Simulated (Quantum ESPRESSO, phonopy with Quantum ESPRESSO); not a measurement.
# CaSe (Fm-3m): a volume series of phonon spectra

Aim: how the vibrations of CaSe shift with volume, and the expansion that follows.

Measurements to reproduce:
- heat capacity C_P per formula unit 48.1 J/mol/K near room temperature (given in “High-Throughput Prediction of Finite-Temperature Properties using the Quasi-Harmonic Approximation”, 2016, arXiv:1603.06924)

Program: Quantum ESPRESSO 7.5. Level of theory: DFT LDA, scalar-relativistic, plane waves, GBRV ultrasoft pseudopotentials. Results are calculated unless marked as measured.

Report form: the programs' logs are mostly left out.

The database entry behind the starting cell differs from later determinations by our own check (0.1 to 0.3 % short, probably kX units), so it need not match the best structure at ambient conditions.

### 1. Starting point

Symmetry: Fm-3m, No. 225, cubic system. The conventional cell has a = 5.912 Å, b = 5.912 Å, c = 5.912 Å, α = 90.00°, β = 90.00°, γ = 90.00°. Nearest to Ca lie 6 Se at 2.96 Å. Se has 6 Ca at 2.96 Å nearest. Farther neighbours and most contacts between anions are not listed.

### 2. Probe on a coarse mesh

Before spending time, one coarse run tells the gap and the pressure of the starting cell.

probe.in reads:

```
 &control
    calculation='scf',
    prefix='x',
    outdir='./tmp',
    pseudo_dir='./pseudo',
    tprnfor=.true.,
    tstress=.true.,
    verbosity='high',
 /
 &system
    ibrav=0,
    nat=2,
    ntyp=2,
    ecutwfc=40.0,
    ecutrho=240.0,
    occupations='smearing',
    smearing='gaussian',
    degauss=0.01,
 /
 &electrons
    conv_thr=1.0d-07,
    mixing_beta=0.7,
    electron_maxstep=100,
 /
ATOMIC_SPECIES
 Ca     40.0780  Ca.upf
 Se     78.9710  Se.upf
CELL_PARAMETERS angstrom
     0.000000000    2.956000000    2.956000000
     2.956000000    0.000000000    2.956000000
     2.956000000    2.956000000    0.000000000
ATOMIC_POSITIONS crystal
 Ca     0.000000000   0.000000000   0.000000000
 Se     0.500000000   0.500000000   0.500000000
K_POINTS automatic
 6 6 6 0 0 0
```

Started as:

```console
> OMP_NUM_THREADS=1 mpirun -n 8 pw.x -nk 8 -in probe.in > probe.out
```

It took 1.9 s on 8 MPI ranks of Arm Neoverse V1, shared host.

Numbers from this step:

```
volume per atom   : 25.83 Å³
pressure          : -3.120 GPa
gap on the k-mesh : 1.866 eV
```

The start is under -3.1 GPa at this level and looks like an insulator or semiconductor on this mesh.

### 3. Finding the static equilibrium

The vibrations must be taken about the equilibrium of this functional, not about the starting cell, so the structure is relaxed.

relax.in reads:

```
 &control
    calculation='vc-relax',
    prefix='x',
    outdir='./tmp',
    pseudo_dir='./pseudo',
    tprnfor=.true.,
    tstress=.true.,
    forc_conv_thr=2.0d-05,
    etot_conv_thr=1.0d-07,
    nstep=40,
 /
 &system
    ibrav=0,
    nat=2,
    ntyp=2,
    ecutwfc=40.0,
    ecutrho=240.0,
    occupations='fixed',
    nbnd=10,
 /
 &electrons
    conv_thr=1.0d-11,
    mixing_beta=0.7,
    electron_maxstep=100,
 /
 &ions
 /
 &cell
    press_conv_thr=0.1,
 /
ATOMIC_SPECIES
 Ca     40.0780  Ca.upf
 Se     78.9710  Se.upf
CELL_PARAMETERS angstrom
     0.000000000    2.956000000    2.956000000
     2.956000000    0.000000000    2.956000000
     2.956000000    2.956000000    0.000000000
ATOMIC_POSITIONS crystal
 Ca     0.000000000   0.000000000   0.000000000
 Se     0.500000000   0.500000000   0.500000000
K_POINTS automatic
 8 8 8 0 0 0
```

Started as:

```console
> OMP_NUM_THREADS=1 mpirun -n 8 pw.x -nk 8 -in relax.in > relax.out
```

Wall time 11 s (8 MPI ranks); 83 s of CPU time.

Step by step:

```csv
step,energy less that of the first step (eV),largest force (eV/Å),volume (Å³)
1,0.0000,0.0000,51.66
2,-0.0141,0.0000,50.84
3,-0.0277,0.0000,49.62
4,-0.0316,0.0000,48.48
5,-0.0316,0.0000,48.56
6,-0.0316,0.0000,48.56
7,-0.0311,0.0000,48.56
```

```csv
"conventional cell, symmetrised",before,after,change
a (Å),5.912,5.791,-2.0 %
b (Å),5.912,5.791,-2.0 %
c (Å),5.912,5.791,-2.0 %
volume (Å³/atom),25.83,24.28,-6.0 %
```

Final coordinates:

```xyz
2
Lattice="0.0000 2.8956 2.8956 2.8956 0.0000 2.8956 2.8956 2.8956 0.0000" Properties=species:S:1:pos:R:3 pbc="T T T"
Ca    0.0000    0.0000    0.0000
Se    2.8956    2.8956    2.8956
```

This step gave:

```yaml
volume_per_atom: 24.28 Å³
pressure: -0.005 GPa
gap_on_the_k_mesh: 1.706 eV
```

After the last step pw.x solved the final cell once more on a basis chosen for it, which moves the energy without moving the atoms.

### 4. Self-consistent run

A tight ground state at this cell gives the energy of this member; its pressure is the stress at this cutoff, which can carry an offset from the finite basis.

scf.in reads:

```
 &control
    calculation='scf',
    prefix='x',
    outdir='./tmp',
    pseudo_dir='./pseudo',
    tprnfor=.true.,
    tstress=.true.,
 /
 &system
    ibrav=0,
    nat=2,
    ntyp=2,
    ecutwfc=40.0,
    ecutrho=240.0,
    occupations='fixed',
    nbnd=10,
 /
 &electrons
    conv_thr=1.0d-12,
    mixing_beta=0.7,
    electron_maxstep=100,
 /
ATOMIC_SPECIES
 Ca     40.0780  Ca.upf
 Se     78.9710  Se.upf
CELL_PARAMETERS angstrom
     0.000000000    2.895646575    2.895646575
     2.895646575    0.000000000    2.895646575
     2.895646575    2.895646575    0.000000000
ATOMIC_POSITIONS crystal
 Ca     0.000000000   0.000000000   0.000000000
 Se     0.500000000   0.500000000   0.500000000
K_POINTS automatic
 8 8 8 0 0 0
```

Started as:

```console
> OMP_NUM_THREADS=1 mpirun -n 8 pw.x -nk 8 -in scf.in > scf.out
```

The job ended after 3 s (8 MPI ranks).

On a basis chosen for the relaxed cell the pressure is -0.005 GPa, small enough for phonons.

### 5. Zone-centre response

In a polar crystal the Born charges and ε∞ give the long-range dipole term that a finite supercell misses. They are those of this k-mesh and were not tested on a denser one; where the gap is small they converge slowly, and the LO modes with them.

ph.in reads:

```
phonons
 &inputph
    prefix='x',
    outdir='./tmp',
    fildyn='x.dyn',
    tr2_ph=1.0d-18,
    epsil=.true.,
 /
0.000000000 0.000000000 0.000000000
```

scf.in is that of step 4.

Started as:

```console
> OMP_NUM_THREADS=1 mpirun -n 8 ph.x -nk 8 -in ph.in > ph.out
```

The job ended after 38 s (8 MPI ranks).

This step gave:

```
Γ frequencies : -8.28, -8.28, -8.28, 191.7, 191.7, 191.7 cm⁻¹ (negative: imaginary)
Γ symmetry    : T_1u G_15 G_4- I, T_1u G_15 G_4- I, T_1u G_15 G_4- I, T_1u G_15 G_4- I, T_1u G_15 G_4- I, T_1u G_15 G_4- I
```

ε∞:

```
6.08 0.00 0.00
0.00 6.08 0.00
0.00 0.00 6.08
```

Born charge (rows field, columns displacement), before the sum rule (e), principal values of the symmetric part by kind of site:

```csv
atom,atoms with these values,low,middle,high,mean
Ca1,1,2.35,2.35,2.35,2.35
Se2,1,-2.36,-2.36,-2.36,-2.36
```

In full for Ca1:

```
2.35 0.00 0.00
0.00 2.35 0.00
0.00 0.00 2.35
```

The Born charges sum to zero within 0.0080 e; the rest is removed before use. Acoustic frequencies in this log differ from zero by the error of the sum rule, which ph.x does not impose.

### 6. Forces on a displaced cell

One atom (for the harmonic constants) or a pair of atoms (for the cubic ones) is moved by a few hundredths of an ångström; the forces on all atoms give a column of force constants. The threshold is tight because the forces are small.

System of this step: CaSe. It takes space group Imm2 (No. 44, orthorhombic). The conventional cell has a = 8.190 Å, b = 11.583 Å, c = 8.190 Å, α = 90.00°, β = 90.00°, γ = 90.00°. Nearest to Ca lie 6 Se at 2.88 to 2.91 Å. Nearest to Ca lie 6 Se at 2.90 Å. Nearest to Se lie 6 Ca at 2.90 Å. Farther neighbours and most contacts between anions are not listed.

disp-00001.in reads:

```
 &control
    calculation='scf',
    prefix='x',
    outdir='./tmp',
    pseudo_dir='./pseudo',
    tprnfor=.true.,
    disk_io='none',
 /
 &system
    ibrav=0,
    nat=16,
    ntyp=2,
    ecutwfc=40.0,
    ecutrho=240.0,
    occupations='fixed',
    nbnd=66,
 /
 &electrons
    conv_thr=1.0d-11,
    mixing_beta=0.7,
    electron_maxstep=100,
 /
ATOMIC_SPECIES
 Ca     40.0780  Ca.upf
 Se     78.9710  Se.upf
CELL_PARAMETERS angstrom
     0.000000000    5.791293150    5.791293150
     5.791293150    0.000000000    5.791293150
     5.791293150    5.791293150    0.000000000
ATOMIC_POSITIONS crystal
 Ca     0.002441965   0.000000000   0.000000000
 Ca     0.500000000   0.000000000   0.000000000
 Ca     0.000000000   0.500000000   0.000000000
 Ca     0.500000000   0.500000000   0.000000000
 Ca     0.000000000   0.000000000   0.500000000
 Ca     0.500000000   0.000000000   0.500000000
 Ca     0.000000000   0.500000000   0.500000000
 Ca     0.500000000   0.500000000   0.500000000
 Se     0.250000000   0.250000000   0.250000000
 Se     0.750000000   0.250000000   0.250000000
 Se     0.250000000   0.750000000   0.250000000
 Se     0.750000000   0.750000000   0.250000000
 Se     0.250000000   0.250000000   0.750000000
 Se     0.750000000   0.250000000   0.750000000
 Se     0.250000000   0.750000000   0.750000000
 Se     0.750000000   0.750000000   0.750000000
K_POINTS automatic
 3 3 3 0 0 0
```

Started as:

```console
> OMP_NUM_THREADS=1 mpirun -n 4 pw.x -nk 4 -in disp-00001.in > disp-00001.out
```

Wall time 89 s (4 MPI ranks); 5.9 min of CPU time.

This step gave:

```
gap on the k-mesh : 1.704 eV
```

Force by atom:

```csv
atom,x (eV/Å),y (eV/Å),z (eV/Å),size
Ca1,0.000,-0.074,-0.074,0.105
Ca2,0.000,0.018,0.018,0.025
Ca3,0.015,0.000,0.003,0.015
Ca4,-0.015,0.003,0.000,0.015
Ca5,0.015,0.003,0.000,0.015
Ca6,-0.015,0.000,0.003,0.015
Ca7,0.000,-0.011,-0.011,0.016
Ca8,0.000,0.011,0.011,0.015
Se9,0.000,0.000,0.000,0.000
Se10,0.000,0.002,0.002,0.003
Se11,0.000,0.022,0.002,0.022
Se12,0.000,0.002,0.021,0.021
Se13,0.000,0.002,0.022,0.022
Se14,0.000,0.021,0.002,0.021
Se15,0.000,0.002,0.002,0.003
Se16,0.000,0.000,0.000,0.000
```

At this level the gap is 1.70 eV on the k-mesh of the self-consistent run, which can miss the band edges.

### 7. Forces on a displaced cell

disp-00002.in, as its differences from disp-00001.in of step 6:

```diff
@@ -30,3 +30,3 @@
 ATOMIC_POSITIONS crystal
- Ca     0.002441965   0.000000000   0.000000000
+ Ca     0.000000000   0.000000000   0.000000000
  Ca     0.500000000   0.000000000   0.000000000
@@ -38,3 +38,3 @@
  Ca     0.500000000   0.500000000   0.500000000
- Se     0.250000000   0.250000000   0.250000000
+ Se     0.252441965   0.250000000   0.250000000
  Se     0.750000000   0.250000000   0.250000000
```

Started as:

```console
> OMP_NUM_THREADS=1 mpirun -n 4 pw.x -nk 4 -in disp-00002.in > disp-00002.out
```

Run time: 95 s. Hardware: 4 MPI ranks.

### 8. Phonons, V/V0 1

This step: DFT LDA, scalar-relativistic, plane waves, GBRV ultrasoft pseudopotentials (phonopy with Quantum ESPRESSO 4.10.0 / 7.5).

Elapsed: 96 s, on 8 threads.

Numbers from this step:

* point group: m-3m
* highest frequency: 267.4 cm⁻¹
* Debye temperature from the second moment: 308 K
* lowest frequency on the path: 0 cm⁻¹
* zero-point energy: 0.05856 eV/cell
* Γ frequencies: 0, 0, 0, 191.4, 191.4, 191.4 cm⁻¹ (negative: imaginary)

Phonopy, LO-TO term from ph.x's tensors. The phonon branches at the labelled points (cm⁻¹):

```csv
point,branch 1,branch 2,branch 3,branch 4,branch 5,branch 6
Γ,0,0,0,191,191,267
halfway,69,69,139,200,200,223
X,83,83,123,198,198,210
halfway,87,98,121,194,201,211
U,99,115,126,185,210,212
jump to K,99,115,126,185,210,212
halfway,79,108,132,162,205,250
Γ,0,0,0,191,191,267
halfway,83,83,114,181,181,265
L,127,127,162,164,164,262
halfway,115,116,144,174,192,238
W,107,107,132,184,209,209
halfway,92,107,119,193,202,211
X,83,83,123,198,198,210
```

Harmonic. Thermo, by row:

```csv
T (K),F_vib (meV/atom),S (J/mol-atom/K),C_V (J/mol-atom/K)
0,29.28,0,0
50,28.89,2.898,7.112
100,25.3,11.1,16.47
150,17.53,18.65,20.46
200,6.22,24.81,22.24
250,-7.99,29.88,23.15
300,-24.62,34.15,23.68
350,-43.29,37.83,24
400,-63.75,41.05,24.21
450,-85.77,43.91,24.36
500,-109.2,46.48,24.47
550,-133.9,48.82,24.55
600,-159.8,50.96,24.61
650,-186.7,52.93,24.66
700,-214.6,54.76,24.7
750,-243.4,56.46,24.73
800,-273.1,58.06,24.75
850,-303.6,59.56,24.77
900,-334.8,60.98,24.79
950,-366.8,62.32,24.81
1000,-399.4,63.59,24.82
```

The modes has structure finer than the step of the table below, so its rows give means over 10 cm⁻¹, whole bins alone (the curve runs from -10 to 285 cm⁻¹). Peaks (cm⁻¹: height): Ca 112.6: 0.0106, 199.8: 0.0425, 229.6: 0.0185, 238.8: 0.0196, 248.1: 0.0190; Se 121.8: 0.0510, 144.1: 0.0366, 199.8: 0.0152.

Phonopy on the run's constants, 17x17x17 mesh, Gaussian sigma 2.1 cm⁻¹. The modes by wavenumber; means over each step; values in 1/cm⁻¹/cell:

```csv
wavenumber (cm⁻¹),Ca,Se
0,1.9e-5,4.1e-5
10,1.4e-6,5.3e-6
20,1.9e-4,3.8e-4
30,2.8e-4,5.8e-4
40,6.7e-4,0.00141
50,0.00103,0.00226
60,0.00164,0.00376
70,0.00270,0.00660
80,0.00533,0.0139
90,0.00864,0.0239
100,0.00950,0.0292
110,0.00959,0.0353
120,0.00761,0.0454
130,0.00392,0.0272
140,0.00511,0.0291
150,0.00345,0.0198
160,0.0108,0.00367
170,0.0243,0.00695
180,0.0306,0.00959
190,0.0329,0.0116
200,0.0391,0.0137
210,0.0268,0.00707
220,0.0164,0.00187
230,0.0153,0.00111
240,0.0151,0.00126
250,0.0151,0.00177
260,0.0126,0.00223
270,0.00125,4.2e-4
280,0,0
```

No LO-TO term. The modes at Γ (shares of kinetic energy by element, %):

```csv
mode,frequency (cm⁻¹),symmetry,Ca %,Se %
1,0.0,T1u,34,66
2,0.0,T1u,34,66
3,0.0,T1u,34,66
4,191.4,T1u,66,34
5,191.4,T1u,66,34
6,191.4,T1u,66,34
```

Displacements in mode 5 (191.4 cm⁻¹), the largest set to 1:
```
Ca1  0.00  0.00  1.00
Se2  0.00  0.00 -0.51
```

No mode is imaginary beyond numerical noise along the path.

The time given is that of the 2 pw.x runs on displaced cells behind this step.

### 9. Self-consistent run, V/V0 1.015

This step: DFT LDA, scalar-relativistic, plane waves, GBRV ultrasoft pseudopotentials (Quantum ESPRESSO 7.5).

System of this step: CaSe. The structure is cubic, space group Fm-3m (No. 225). The conventional cell has a = 5.820 Å, b = 5.820 Å, c = 5.820 Å, α = 90.00°, β = 90.00°, γ = 90.00°. Nearest to Ca lie 6 Se at 2.91 Å. Se has 6 Ca at 2.91 Å nearest. Farther neighbours and most contacts between anions are not listed.

scf.in: that of step 5 with these lines changed.

```diff
@@ -26,5 +26,5 @@
 CELL_PARAMETERS angstrom
-     0.000000000    2.895646575    2.895646575
-     2.895646575    0.000000000    2.895646575
-     2.895646575    2.895646575    0.000000000
+     0.000000000    2.910053014    2.910053014
+     2.910053014    0.000000000    2.910053014
+     2.910053014    2.910053014    0.000000000
 ATOMIC_POSITIONS crystal
```

Started as:

```console
> OMP_NUM_THREADS=1 mpirun -n 8 pw.x -nk 8 -in scf.in > scf.out
```

Run time: 2.9 s. Hardware: 8 MPI ranks; 22 s of CPU time.

At this level the gap is 1.75 eV on the k-mesh of the self-consistent run, which can miss the band edges.

### 10. Zone-centre response

ph.in is that of step 5.

scf.in is that of step 9.

Started as:

```console
> OMP_NUM_THREADS=1 mpirun -n 8 ph.x -nk 8 -in ph.in > ph.out
```

Wall time 38 s (8 MPI ranks).

The Born charges sum to zero within 0.0077 e; the rest is removed before use. Acoustic frequencies in this log differ from zero by the error of the sum rule, which ph.x does not impose.

### 11. Forces on a displaced cell

System of this step: CaSe. It takes space group Imm2 (No. 44, orthorhombic). The conventional cell has a = 8.231 Å, b = 11.640 Å, c = 8.231 Å, α = 90.00°, β = 90.00°, γ = 90.00°. Nearest to Ca lie 6 Se at 2.90 to 2.92 Å. Ca has 6 Se at 2.91 Å nearest. Nearest to Ca lie 6 Se at 2.91 Å. Se has 6 Ca at 2.91 Å nearest. Farther neighbours and most contacts between anions are not listed.

disp-00001.in: that of step 6 with these lines changed.

```diff
@@ -26,7 +26,7 @@
 CELL_PARAMETERS angstrom
-     0.000000000    5.791293150    5.791293150
-     5.791293150    0.000000000    5.791293150
-     5.791293150    5.791293150    0.000000000
+     0.000000000    5.820106028    5.820106028
+     5.820106028    0.000000000    5.820106028
+     5.820106028    5.820106028    0.000000000
 ATOMIC_POSITIONS crystal
- Ca     0.002441965   0.000000000   0.000000000
+ Ca     0.002429876   0.000000000   0.000000000
  Ca     0.500000000   0.000000000   0.000000000
```

Started as:

```console
> OMP_NUM_THREADS=1 mpirun -n 4 pw.x -nk 4 -in disp-00001.in > disp-00001.out
```

Wall time 93 s (4 MPI ranks).

### 12. Phonons, V/V0 1.015

This step: DFT LDA, scalar-relativistic, plane waves, GBRV ultrasoft pseudopotentials (phonopy with Quantum ESPRESSO 4.10.0 / 7.5).

Run time: 93 s. Hardware: 8 threads.

No mode is imaginary beyond numerical noise along the path. The highest zone-centre mode (no LO–TO term) moved by -3.1 % for a volume change of +1.5 %.

The time given is that of the 2 pw.x runs on displaced cells behind this step.

### 13. Ground state at this cell, V/V0 0.985

This step: DFT LDA, scalar-relativistic, plane waves, GBRV ultrasoft pseudopotentials (Quantum ESPRESSO 7.5).

System of this step: CaSe. The structure is cubic, space group Fm-3m (No. 225). Conventional cell: a = 5.762 Å, b = 5.762 Å, c = 5.762 Å, α = 90.00°, β = 90.00°, γ = 90.00°. Nearest to Ca lie 6 Se at 2.88 Å. Se has 6 Ca at 2.88 Å nearest. Farther neighbours and most contacts between anions are not listed.

scf.in: that of step 10 with these lines changed.

```diff
@@ -26,5 +26,5 @@
 CELL_PARAMETERS angstrom
-     0.000000000    2.910053014    2.910053014
-     2.910053014    0.000000000    2.910053014
-     2.910053014    2.910053014    0.000000000
+     0.000000000    2.881095342    2.881095342
+     2.881095342    0.000000000    2.881095342
+     2.881095342    2.881095342    0.000000000
 ATOMIC_POSITIONS crystal
```

Started as:

```console
> OMP_NUM_THREADS=1 mpirun -n 8 pw.x -nk 8 -in scf.in > scf.out
```

Elapsed: 2.9 s, on 8 MPI ranks.

The run ends at a pressure of 0.89 GPa.

### 14. Zone-centre response

ph.in is that of step 10.

scf.in is that of step 13.

Started as:

```console
> OMP_NUM_THREADS=1 mpirun -n 8 ph.x -nk 8 -in ph.in > ph.out
```

Wall time 37 s (8 MPI ranks); 5 min of CPU time.

ε∞:

```
6.14 0.00 0.00
0.00 6.14 0.00
0.00 0.00 6.14
```

The Born charges sum to zero within 0.0083 e; the rest is removed before use. Acoustic frequencies in this log differ from zero by the error of the sum rule, which ph.x does not impose.

### 15. A displaced supercell

System of this step: CaSe. The structure is orthorhombic, space group Imm2 (No. 44). The conventional cell has a = 8.149 Å, b = 11.524 Å, c = 8.149 Å, α = 90.00°, β = 90.00°, γ = 90.00°. Ca has 6 Se at 2.87 to 2.90 Å nearest. Ca has 6 Se at 2.88 Å nearest. Nearest to Ca lie 6 Se at 2.88 Å. Se has 6 Ca at 2.88 Å nearest. Farther neighbours and most contacts between anions are not listed.

disp-00001.in: that of step 11 with these lines changed.

```diff
@@ -26,7 +26,7 @@
 CELL_PARAMETERS angstrom
-     0.000000000    5.820106028    5.820106028
-     5.820106028    0.000000000    5.820106028
-     5.820106028    5.820106028    0.000000000
+     0.000000000    5.762190683    5.762190683
+     5.762190683    0.000000000    5.762190683
+     5.762190683    5.762190683    0.000000000
 ATOMIC_POSITIONS crystal
- Ca     0.002429876   0.000000000   0.000000000
+ Ca     0.002454298   0.000000000   0.000000000
  Ca     0.500000000   0.000000000   0.000000000
```

Started as:

```console
> OMP_NUM_THREADS=1 mpirun -n 4 pw.x -nk 4 -in disp-00001.in > disp-00001.out
```

Run time: 86 s. Hardware: 4 MPI ranks.

### 16. Phonons, V/V0 0.985

This step: DFT LDA, scalar-relativistic, plane waves, GBRV ultrasoft pseudopotentials (phonopy with Quantum ESPRESSO 4.10.0 / 7.5).

Elapsed: 98 s, on 8 threads; 12 min of CPU time.

Phonopy, LO-TO term from ph.x's tensors. Phonon branches along the path, in cm⁻¹:

```csv
point,branch 1,branch 2,branch 3,branch 4,branch 5,branch 6
Γ,0,0,0,198,198,272
halfway,69,69,143,206,206,226
X,83,83,123,205,205,218
halfway,88,98,121,201,208,218
U,100,115,127,191,215,219
jump to K,100,115,127,191,215,219
halfway,79,111,135,168,211,254
Γ,0,0,0,198,198,272
halfway,86,86,116,187,187,270
L,131,131,165,169,169,267
halfway,117,118,146,180,199,243
W,107,107,135,189,216,216
halfway,92,109,119,199,209,218
X,83,83,123,205,205,218
```

No mode is imaginary beyond numerical noise along the path. The highest zone-centre mode (no LO–TO term) moved by +3.1 % for a volume change of -1.5 %.

The time given is that of the 2 pw.x runs on displaced cells behind this step.

### 17. Ground state at this cell, V/V0 1.03

This step: DFT LDA, scalar-relativistic, plane waves, GBRV ultrasoft pseudopotentials (Quantum ESPRESSO 7.5).

System of this step: CaSe. It takes space group Fm-3m (No. 225, cubic). Conventional cell: a = 5.849 Å, b = 5.849 Å, c = 5.849 Å, α = 90.00°, β = 90.00°, γ = 90.00°. Nearest to Ca lie 6 Se at 2.92 Å. Nearest to Se lie 6 Ca at 2.92 Å. Farther neighbours and most contacts between anions are not listed.

scf.in: that of step 14 with these lines changed.

```diff
@@ -26,5 +26,5 @@
 CELL_PARAMETERS angstrom
-     0.000000000    2.881095342    2.881095342
-     2.881095342    0.000000000    2.881095342
-     2.881095342    2.881095342    0.000000000
+     0.000000000    2.924318208    2.924318208
+     2.924318208    0.000000000    2.924318208
+     2.924318208    2.924318208    0.000000000
 ATOMIC_POSITIONS crystal
```

Started as:

```console
> OMP_NUM_THREADS=1 mpirun -n 8 pw.x -nk 8 -in scf.in > scf.out
```

The job ended after 2.7 s (8 MPI ranks).

The run ends at a pressure of -1.60 GPa.

### 18. Born charges and dielectric tensor

ph.in is that of step 14.

scf.in is that of step 17.

Started as:

```console
> OMP_NUM_THREADS=1 mpirun -n 8 ph.x -nk 8 -in ph.in > ph.out
```

It took 39 s on 8 MPI ranks.

ε∞:

```
5.98 0.00 0.00
0.00 5.98 0.00
0.00 0.00 5.98
```

The Born charges sum to zero within 0.0074 e; the rest is removed before use. Acoustic frequencies in this log differ from zero by the error of the sum rule, which ph.x does not impose.

[end of part 1 of 2]

[Logs are printed without paths, hosts, clocks, repeated set-up lines and the standing remarks that a program may print on its own settings, such as how far it seeks lower states.]

[Hosts, paths, dates, database ids (printed as entryN), source tags and the programs' standing remarks are cut or masked in the printed files.]

[A step with changed settings may run another functional than the one named; its input shows which.]

[Of the runs on displaced cells, only some may be shown.]
